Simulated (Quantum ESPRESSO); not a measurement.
## Core-hole calculation of the S K edge in TiS2 (P-3m1)

What does one-electron theory with a core hole give for the S K edge of TiS2 (P-3m1)?

Main program and level: Quantum ESPRESSO 7.5; X-ray absorption near-edge structure, plane-wave PAW LDA, one-electron final states by a Lanczos continued fraction.

The database entry behind the starting cell is an old determination (1949), so it need not match the best structure at ambient conditions.

## (1) Starting point

It takes space group P-3m1 (No. 164, trigonal). The conventional cell has a = 3.412 Å, b = 3.412 Å, c = 5.695 Å, α = 90.00°, β = 90.00°, γ = 120.00°. Ti has 6 S at 2.43 Å nearest. S has 3 Ti at 2.43 Å nearest. Farther neighbours and most contacts between anions are not listed.

## (2) The field without a hole

A plain self-consistent run shows whether there is a gap, which decides the set-up of the core-hole run.

The PAW data sets are made with ld1.x, with reconstruction data.

Input file scf.in:

```
&control
   calculation='scf', prefix='x', pseudo_dir='../pp', outdir='tmp', tprnfor=.true.
/
&system
   ibrav=0, nat=3, ntyp=3, nbnd=16
   ecutwfc=52, ecutrho=560
   occupations='smearing', smearing='mv', degauss=0.015
/
&electrons
   conv_thr=3.0e-08, electron_maxstep=120
   mixing_beta=0.5
/
ATOMIC_SPECIES
Ti 1.0 Ti.lda-spn-kjpaw.UPF
S3 1.0 S.lda-nl-kjpaw.UPF
S 1.0 S.lda-nl-kjpaw.UPF
CELL_PARAMETERS angstrom
  3.41200000 0.00000000 0.00000000
  -1.70600000 2.95487868 0.00000000
  0.00000000 0.00000000 5.69500000
ATOMIC_POSITIONS crystal
Ti   0.00000000 0.00000000 0.00000000
S3   0.66666667 0.33333333 0.75000000
S    0.33333333 0.66666667 0.25000000
K_POINTS automatic
9 9 5 0 0 0
```

Started as:

```console
OMP_NUM_THREADS=1 mpirun --oversubscribe --bind-to none -np 4 pw.x -nk 4 -in scf.in > scf.out
```

The log of the run:

```text
     [... banner and references ...]
using ibrav=0 with symmetry is DISCOURAGED, use correct ibrav instead

     G-vector sticks info
     --------------------

     Using Slab Decomposition

     bravais-lattice index     =            0
     lattice parameter (alat)  =       6.4477  a.u.
     unit-cell volume          =     387.4708 (a.u.)^3
     number of atoms/cell      =            3
     number of atomic types    =            3
     number of electrons       =        24.00
     number of Kohn-Sham states=           16
     kinetic-energy cutoff     =      52.0000  Ry
     charge density cutoff     =     560.0000  Ry
     scf convergence threshold =      3.0E-08
     mixing beta               =       0.5000
     number of iterations used =            8  plain     mixing
     Exchange-correlation= SLA  PZ   NOGX NOGC
                           (   1   1   0   0   0   0   0)

     celldm(1)=   6.447746  celldm(2)=   0.000000  celldm(3)=   0.000000
     celldm(4)=   0.000000  celldm(5)=   0.000000  celldm(6)=   0.000000

     crystal axes: (cart. coord. in units of alat)
               a(1) = (   1.000000   0.000000   0.000000 )
               a(2) = (  -0.500000   0.866025   0.000000 )
               a(3) = (   0.000000   0.000000   1.669109 )

     reciprocal axes: (cart. coord. in units 2 pi/alat)
               b(1) = (  1.000000  0.577350 -0.000000 )
               b(2) = (  0.000000  1.154701  0.000000 )
               b(3) = (  0.000000 -0.000000  0.599122 )

     PseudoPot. #1 for Ti:     Pseudo is Projector augmented-wave + core cor, Zval = 12.0

     ../pp/S.lda-nl-kjpaw.UPF
     Pseudo is Projector augmented-wave + core cor, Zval =  6.0
     Shape of augmentation charge: PSQ
     Using radial grid of 1151 points,  4 beta functions with:
                l(1) =   0
                l(2) =   0
                l(3) =   1
                l(4) =   1
     Q(r) pseudized with 0 coefficients

     ../pp/S.lda-nl-kjpaw.UPF
     Pseudo is Projector augmented-wave + core cor, Zval =  6.0
     Shape of augmentation charge: PSQ
     Using radial grid of 1151 points,  4 beta functions with:
                l(1) =   0
                l(2) =   0
                l(3) =   1
                l(4) =   1
     Q(r) pseudized with 0 coefficients

     atomic species   valence    mass     pseudopotential
     Ti               12.00     1.00000     Ti( 1.00)
     S3                6.00     1.00000     S ( 1.00)
     S                 6.00     1.00000     S ( 1.00)

      6 Sym. Ops. (no inversion) found

   Cartesian axes

     site n.     atom                  positions (alat units)
         1        Ti     tau(   1) = (   0.0000000   0.0000000   0.0000000  )
         2        S3     tau(   2) = (   0.5000000   0.2886751   1.2518318  )
         3        S      tau(   3) = (  -0.0000000   0.5773503   0.4172773  )

     number of k points=    50  Marzari-Vanderbilt smearing, width (Ry)=  0.0150
                       cart. coord. in units 2pi/alat
        k(    1) = (   0.0000000   0.0000000   0.0000000), wk =   0.0049383
        k(    2) = (   0.0000000   0.0000000   0.1198244), wk =   0.0098765
        k(    3) = (   0.0000000   0.0000000   0.2396488), wk =   0.0098765
        k(    4) = (   0.0000000   0.1283001   0.0000000), wk =   0.0296296
        k(    5) = (   0.0000000   0.1283001   0.1198244), wk =   0.0296296
[...]
k(   48) = (  -0.1111111  -0.4490502   0.2396488), wk =   0.0592593
        k(   49) = (  -0.2222222  -0.5132002   0.1198244), wk =   0.0592593
        k(   50) = (  -0.2222222  -0.5132002   0.2396488), wk =   0.0592593

     Dense  grid:    86823 G-vectors     FFT dimensions: (  50,  50,  81)

     Smooth grid:    19699 G-vectors     FFT dimensions: (  30,  30,  50)

     Initial potential from superposition of free atoms

     starting charge      23.9987, renormalised to      24.0000
[...]
iteration #  7     ecut=    52.00 Ry     beta= 0.50
     Davidson diagonalization with overlap
     ethr =  2.15E-07,  avg # of iterations =  2.3

     total energy              =    -307.91059833 Ry
     estimated scf accuracy    <       0.00000144 Ry

     iteration #  8     ecut=    52.00 Ry     beta= 0.50
     Davidson diagonalization with overlap
     ethr =  6.02E-09,  avg # of iterations =  4.6

     total energy              =    -307.91059919 Ry
     estimated scf accuracy    <       0.00000025 Ry

     iteration #  9     ecut=    52.00 Ry     beta= 0.50
     Davidson diagonalization with overlap
     ethr =  1.04E-09,  avg # of iterations =  2.1

     total energy              =    -307.91059919 Ry
     estimated scf accuracy    <       0.00000015 Ry

     iteration # 10     ecut=    52.00 Ry     beta= 0.50
     Davidson diagonalization with overlap
     ethr =  6.11E-10,  avg # of iterations =  1.5

     End of self-consistent calculation

          k = 0.0000 0.0000 0.0000 (  2467 PWs)   bands (ev):

   -49.4437 -25.9888 -25.9461 -25.9461  -6.1371  -4.4227   2.1827   4.8154
     4.8154   7.5733   7.6757   7.6757   8.0170   8.0170   8.4083  11.0281

          k = 0.0000 0.0000 0.1198 (  2479 PWs)   bands (ev):

   -49.4437 -25.9889 -25.9461 -25.9461  -6.0378  -4.6036   2.5649   4.8308
     4.8308   6.7025   7.6107   7.6107   8.0111   8.0111   8.7751  11.1346

          k = 0.0000 0.0000 0.2396 (  2472 PWs)   bands (ev):

   -49.4437 -25.9888 -25.9462 -25.9462  -5.8078  -4.9565   3.4667   4.8566
[...]
k = 0.0000 0.1283 0.0000 (  2463 PWs)   bands (ev):

[...]
k = 0.0000 0.1283 0.1198 (  2477 PWs)   bands (ev):

[...]
k = 0.3333 0.5774 0.0000 (  2430 PWs)   bands (ev):

[...]
k = 0.3333 0.5774 0.1198 (  2436 PWs)   bands (ev):

[...]
k = 0.3333 0.5774 0.2396 (  2427 PWs)   bands (ev):

[...]
k = 0.0000-0.1283 0.1198 (  2477 PWs)   bands (ev):

[...]
k = 0.0000-0.1283 0.2396 (  2458 PWs)   bands (ev):

[...]
k = 0.0000-0.2566 0.1198 (  2463 PWs)   bands (ev):

[...]
k = 0.0000-0.2566 0.2396 (  2457 PWs)   bands (ev):

[...]
k = 0.0000-0.3849 0.1198 (  2459 PWs)   bands (ev):

[...]
k = 0.0000-0.3849 0.2396 (  2451 PWs)   bands (ev):

[...]
k = 0.0000-0.5132 0.1198 (  2448 PWs)   bands (ev):

[...]
k = 0.0000-0.5132 0.2396 (  2445 PWs)   bands (ev):

[...]
k =-0.1111-0.3208 0.1198 (  2461 PWs)   bands (ev):

[...]
k =-0.1111-0.3208 0.2396 (  2453 PWs)   bands (ev):

[...]
k =-0.1111-0.4491 0.1198 (  2456 PWs)   bands (ev):

[...]
k =-0.1111-0.4491 0.2396 (  2456 PWs)   bands (ev):

[...]
k =-0.2222-0.5132 0.1198 (  2441 PWs)   bands (ev):

[...]
4.2174   4.7619   5.1018   5.4004   8.5982   9.0359   9.2763  10.5513

          k =-0.2222-0.5132 0.2396 (  2447 PWs)   bands (ev):

   -49.4301 -26.0589 -26.0089 -25.9602  -4.3377  -4.2481   2.8207   3.1891
     4.3532   4.6478   5.3445   5.5874   8.4632   8.9561   9.2149  10.7180

     the Fermi energy is     7.5642 ev

!    total energy              =    -307.91059921 Ry
     total all-electron energy =     -3296.294362 Ry
     estimated scf accuracy    <          8.1E-10 Ry
     smearing contrib. (-TS)   =      -0.00038105 Ry
     internal energy E=F+TS    =    -307.91021816 Ry

     The total energy is F=E-TS. E is the sum of the following terms:
     one-electron contribution =     -75.04611844 Ry
     hartree contribution      =      46.84037954 Ry
     xc contribution           =     -28.43201713 Ry
     ewald contribution        =    -102.09707464 Ry
     one-center paw contrib.   =    -149.17538748 Ry

     convergence has been achieved in  10 iterations

     Forces acting on atoms (cartesian axes, Ry/au):

     atom    1 type  1   force =     0.00000000    0.00000000   -0.00000521
     atom    2 type  2   force =     0.00000000    0.00000000    0.01482005
     atom    3 type  3   force =     0.00000000   -0.00000000   -0.01481484

     Total force =     0.020955     Total SCF correction =     0.000048

     XML data file, charge density, pseudopotentials, collected wavefunctions

=------------------------------------------------------------------------------=
   JOB DONE.
=------------------------------------------------------------------------------=
```

Elapsed: 7 s, on 4 MPI ranks of Intel Xeon 6975P-C (Granite Rapids), shared host; peak memory 0.17 GiB.

Absorbing atoms carry a label of their own (element plus a letter or digit), as the spectrum program needs them as separate species.

The mesh shows no gap, so the system is treated as a metal and the core electron is put at the Fermi level (neutral cell).

## (3) Spectrum without a core hole, S atom 2

This cheap baseline ignores the attraction of the hole: it shows the absorber's empty states as they are in the ground state.

The absorber has 3 Ti at 2.43 Å (pyramidal, site symmetry 3m).

Input file xspectra.in:

```
&input_xspectra
   calculation='xanes_dipole', edge='K'
   prefix='x', outdir='tmp', xiabs=2, xe0=7.5642
   xonly_plot=.false., x_save_file='xanes.sav'
   xniter=3000, xcheck_conv=20, xerror=0.005
   xcoordcrys=.false., xepsilon(1)=1, xepsilon(2)=0, xepsilon(3)=0
/
&plot
   xnepoint=413, xemin=-10, xemax=45, terminator=.true., cut_occ_states=.true.
   xgamma=0.4
/
&pseudos
   filecore='../S.wfc'
/
&cut_occ
   cut_desmooth=0.1, cut_stepl=0.05, cut_stepu=0.05, cut_ierror=1e-5
/
10 10 5 0 0 0
```

Started as:

```console
OMP_NUM_THREADS=1 mpirun --oversubscribe --bind-to none -np 4 xspectra.x -nk 4 -in xspectra.in > xspectra.out
```

The log of the run:

```text
     [... banner and references ...]
Reading input_file

     calculation: xanes_dipole

     xepsilon  [cartesian coordinates]:   1.000000   0.000000   0.000000

     xonly_plot: FALSE
        => complete calculation: Lanczos + spectrum plot

     filecore (core-wavefunction file): ../S.wfc

     main plot parameters:
        cut_occ_states: TRUE
        gamma_mode:  constant
        -> using xgamma [eV]:  0.40
        xemin [eV]: -10.00
        xemax [eV]:  45.00
        xnepoint:  413
        xe0 [eV]:   7.564200 (energy zero read in input file)

[...]
Results of STEP 1 successfully written in x_save_file
     x_save_file name:
     ->  xanes.sav
     x_save_file version:  2

     ... End STEP 1 ...

     ... Begin STEP 2 ...

     The spectrum is calculated using the following parameters:
        xe0 [eV]:    7.5642
        the occupied states are elimintate from the spectrum
        xemin [eV]: -10.00
        xemax [eV]:  45.00
        xnepoint:  413
        constant broadening parameter [eV]:    0.400
        Core level energy [eV]:  -2472.
         (from electron binding energy of neutral atoms in X-ray data booklet)

     Cross-section successfully written in xanes.dat

     ... End STEP 2 ...

                                END JOB XSpectra
```

The job ended after 63 s (4 MPI ranks; peak memory 0.14 GiB).

The S K spectrum, S atom 2, no core hole (energy from the energy zero of the input (xe0, at the border of filled and empty states); intensity scaled to a mean of 1 over the first 20 eV; the points at xe0, where the cut of filled states can leave a spike, are interpolated; polarised curves are means over the symmetry-equivalent atoms):

| E (eV) | isotropic | ε ⊥ c | ε ∥ c |
| --- | --- | --- | --- |
| -2.0 | 0.07 | 0.07 | 0.07 |
| -1.5 | 0.09 | 0.09 | 0.09 |
| -1.0 | 0.13 | 0.12 | 0.13 |
| -0.5 | 0.21 | 0.20 | 0.24 |
| 0.0 | 0.50 | 0.45 | 0.61 |
| 0.5 | 0.84 | 0.75 | 1.00 |
| 1.0 | 1.11 | 1.16 | 1.00 |
| 1.5 | 1.40 | 1.50 | 1.20 |
| 2.0 | 1.08 | 1.10 | 1.03 |
| 2.5 | 0.90 | 0.99 | 0.72 |
| 3.0 | 1.65 | 1.90 | 1.14 |
| 3.5 | 2.02 | 2.20 | 1.66 |
| 4.0 | 1.30 | 1.15 | 1.60 |
| 4.5 | 0.56 | 0.49 | 0.71 |
| 5.0 | 0.31 | 0.28 | 0.35 |
| 5.5 | 0.25 | 0.23 | 0.28 |
| 6.0 | 0.28 | 0.25 | 0.33 |
| 6.5 | 0.39 | 0.36 | 0.45 |
| 7.0 | 0.57 | 0.52 | 0.66 |
| 7.5 | 0.72 | 0.68 | 0.80 |
| 8.0 | 0.91 | 0.87 | 0.98 |
| 8.5 | 1.05 | 1.05 | 1.06 |
| 9.0 | 1.25 | 1.28 | 1.21 |
| 9.5 | 1.38 | 1.36 | 1.42 |
| 10.0 | 1.35 | 1.33 | 1.39 |
| 10.5 | 1.42 | 1.43 | 1.41 |
| 11.0 | 1.45 | 1.54 | 1.28 |
| 11.5 | 1.60 | 1.59 | 1.64 |
| 12.0 | 1.52 | 1.53 | 1.49 |
| 12.5 | 1.23 | 1.23 | 1.23 |
| 13.0 | 1.15 | 1.19 | 1.07 |
| 13.5 | 0.94 | 0.97 | 0.90 |
| 14.0 | 0.91 | 0.97 | 0.79 |
| 14.5 | 0.88 | 0.93 | 0.77 |
| 15.0 | 0.80 | 0.85 | 0.70 |
| 15.5 | 0.76 | 0.77 | 0.73 |
| 16.0 | 0.77 | 0.74 | 0.83 |
| 16.5 | 0.85 | 0.86 | 0.83 |
| 17.0 | 0.87 | 0.88 | 0.85 |
| 17.5 | 1.00 | 1.01 | 0.98 |
| 18.0 | 1.04 | 1.03 | 1.07 |
| 18.5 | 0.92 | 0.88 | 1.01 |
| 19.0 | 0.90 | 0.82 | 1.07 |
| 19.5 | 0.98 | 0.93 | 1.09 |
| 20.0 | 1.05 | 1.03 | 1.10 |
| 20.5 | 1.15 | 1.12 | 1.19 |
| 21.0 | 1.25 | 1.23 | 1.28 |
| 21.5 | 1.30 | 1.33 | 1.26 |
| 22.0 | 1.20 | 1.26 | 1.08 |
| 22.5 | 1.17 | 1.26 | 0.99 |
| 23.0 | 1.25 | 1.30 | 1.15 |
| 23.5 | 1.09 | 1.12 | 1.04 |
| 24.0 | 0.83 | 0.84 | 0.83 |
| 24.5 | 0.77 | 0.75 | 0.80 |
| 25.0 | 0.83 | 0.78 | 0.94 |
| 25.5 | 0.82 | 0.79 | 0.88 |
| 26.0 | 0.72 | 0.71 | 0.73 |
| 26.5 | 0.73 | 0.76 | 0.67 |
| 27.0 | 0.75 | 0.79 | 0.68 |
| 27.5 | 0.80 | 0.83 | 0.75 |
| 28.0 | 0.85 | 0.87 | 0.81 |
| 28.5 | 0.88 | 0.93 | 0.79 |
| 29.0 | 0.76 | 0.80 | 0.67 |
| 29.5 | 0.70 | 0.72 | 0.65 |
| 30.0 | 0.69 | 0.72 | 0.63 |
| 30.5 | 0.71 | 0.70 | 0.73 |
| 31.0 | 0.72 | 0.72 | 0.71 |
| 31.5 | 0.75 | 0.72 | 0.81 |
| 32.0 | 0.81 | 0.76 | 0.92 |

Main maxima below 24 eV (height): 1.5 eV (1.40), 3.3 eV (2.07), 9.6 eV (1.39), 11.6 eV (1.64), 21.5 eV (1.30) and 23.0 eV (1.25). A K edge sees empty p states; the first features are S p mixed into the empty d states of the Ti neighbours, and the broad ones above probably into the cations' higher empty bands.

## (4) Another broadening

The final state's lifetime shortens with energy, so measured features broaden above the edge; the saved Lanczos coefficients are redrawn with a width that grows.

Input file xspectra_plot.in:

```
&input_xspectra
   calculation='xanes_dipole', edge='K'
   prefix='x', outdir='tmp', xiabs=2, xe0=7.5642
   xonly_plot=.true., x_save_file='xanes.sav'
   xniter=3000, xcheck_conv=20, xerror=0.005
   xcoordcrys=.false., xepsilon(1)=1, xepsilon(2)=0, xepsilon(3)=0
/
&plot
   xnepoint=413, xemin=-10, xemax=45, terminator=.true., cut_occ_states=.true.
   gamma_mode='variable', gamma_energy(1)=4, gamma_energy(2)=25, gamma_value(1)=0.3, gamma_value(2)=2.5
/
&pseudos
   filecore='../S.wfc'
/
&cut_occ
   cut_desmooth=0.1, cut_stepl=0.05, cut_stepu=0.05, cut_ierror=1e-5
/
10 10 5 0 0 0
```

Started as:

```console
OMP_NUM_THREADS=1 xspectra.x -in xspectra_plot.in > xspectra_plot.out
```

The log of the run:

```text
     [... banner and references ...]
Reading input_file
     -------------------------------------------------------------------------

     calculation: xanes_dipole

     xonly_plot: TRUE
        => only the spectrum plot

     main plot parameters:
        cut_occ_states: TRUE
        gamma_mode:  variable
        -> first, constant up to point ( 4.00, 0.30) [eV]
        -> then, linear up to point (25.00, 2.50) [eV]
        -> finally, constant up to xemax
        xemin [eV]: -10.00
        xemax [eV]:  45.00
        xnepoint:  413
[...]
xemin [eV]: -10.00
        xemax [eV]:  45.00
        xnepoint:  413
        energy-dependent broadening parameter:
         -> first, constant up to point ( 4.00, 0.30) [eV]
         -> then, linear up to point (25.00, 2.50) [eV]
         -> finally, constant up to xemax
        Core level energy [eV]:  -2472.
         (from electron binding energy of neutral atoms in X-ray data booklet)

     Cross-section successfully written in xanes.dat

     -------------------------------------------------------------------------
                                END JOB XSpectra
     -------------------------------------------------------------------------
[key lines of the parts left out:]
Fermi level [eV]:   7.9261
```

The job ended after 9.9 s (1 MPI rank; peak memory 0.06 GiB).

With a Lorentzian half width 0.3 eV up to 4 eV, rising linearly to 2.5 eV at 25 eV, the maxima are 1.5 eV (1.55), 3.3 eV (2.35), 11.2 eV (1.34) and 21.2 eV (1.04).

## (5) Supercell without a hole, the energy reference

The photon energy needs a difference of total energies, so the cell and mesh of the coming hole run are first run without a hole.

Input file scf.in:

```
&control
   calculation='scf', prefix='x', pseudo_dir='../pp', outdir='tmp', tprnfor=.true.
/
&system
   ibrav=0, nat=9, ntyp=2, nbnd=44
   ecutwfc=52, ecutrho=560
   occupations='smearing', smearing='mv', degauss=0.015
/
&electrons
   conv_thr=9.0e-08, electron_maxstep=120
   mixing_beta=0.5
/
ATOMIC_SPECIES
Ti 1.0 Ti.lda-spn-kjpaw.UPF
S 1.0 S.lda-nl-kjpaw.UPF
CELL_PARAMETERS angstrom
  0.00000000 -5.90975736 0.00000000
  5.11800000 -2.95487868 0.00000000
  -1.70600000 2.95487868 5.69500000
ATOMIC_POSITIONS crystal
Ti   0.00000000 0.00000000 0.00000000
Ti   0.33333333 0.33333333 0.00000000
Ti   0.66666667 0.66666667 0.00000000
S    0.91666667 0.58333333 0.75000000
S    0.25000000 0.91666667 0.75000000
S    0.58333333 0.25000000 0.75000000
S    0.75000000 0.08333333 0.25000000
S    0.08333333 0.41666667 0.25000000
S    0.41666667 0.75000000 0.25000000
K_POINTS automatic
5 5 5 0 0 0
```

Started as:

```console
OMP_NUM_THREADS=1 mpirun --oversubscribe --bind-to none -np 4 pw.x -nk 4 -in scf.in > scf.out
```

The log of the run:

```text
     [... banner and references ...]
[banner, memory and clock lines left out]
Found identity + (  0.3333  0.3333  0.0000) symmetry
     This is a supercell, fractional translations are disabled
     using ibrav=0 with symmetry is DISCOURAGED, use correct ibrav instead

     G-vector sticks info

     bravais-lattice index     =            0
     lattice parameter (alat)  =      11.1678  a.u.
     unit-cell volume          =    1162.4125 (a.u.)^3
[...]
atom    1 type  1   force =     0.00000000    0.00000000    0.00000000
     atom    2 type  1   force =     0.00000000    0.00000000    0.00000018
     atom    3 type  1   force =     0.00000000    0.00000000   -0.00000018
[...]
atom    8 type  2   force =    -0.00001616    0.00001008   -0.01468970
     atom    9 type  2   force =     0.00001681    0.00000895   -0.01468970

     Total force =     0.035982     Total SCF correction =     0.000308

     XML data file, charge density, pseudopotentials, collected wavefunctions
[key lines of the parts left out:]
!    total energy              =    -923.73201496 Ry
the Fermi energy is     7.5674 ev
convergence has been achieved in  11 iterations
```

Run time: 33 s. Hardware: 4 MPI ranks; peak memory 0.4 GiB.

Reference energy: -134545.112 eV with the cores included.

(Part 1 of 4 ends here.)

[Banner, clock and machine lines of the logs are left out without a mark of their own.]

[Logs are printed without paths, hosts, clocks, repeated set-up lines and the standing remarks that a program may print on its own settings, such as how far it seeks lower states.]

[Hosts, paths, dates, database ids (printed as entryN), source tags and the programs' standing remarks are cut or masked in the printed files.]

[Lists of maxima count a maximum above −3 eV only where it reaches 4 % of the highest in the window and stands out from its surroundings by 2 % of it (1.5 % where it reaches 55 %); shoulders and weaker maxima are passed over, and of the rest the first, up to two pre-edge ones and the few strongest are named.]
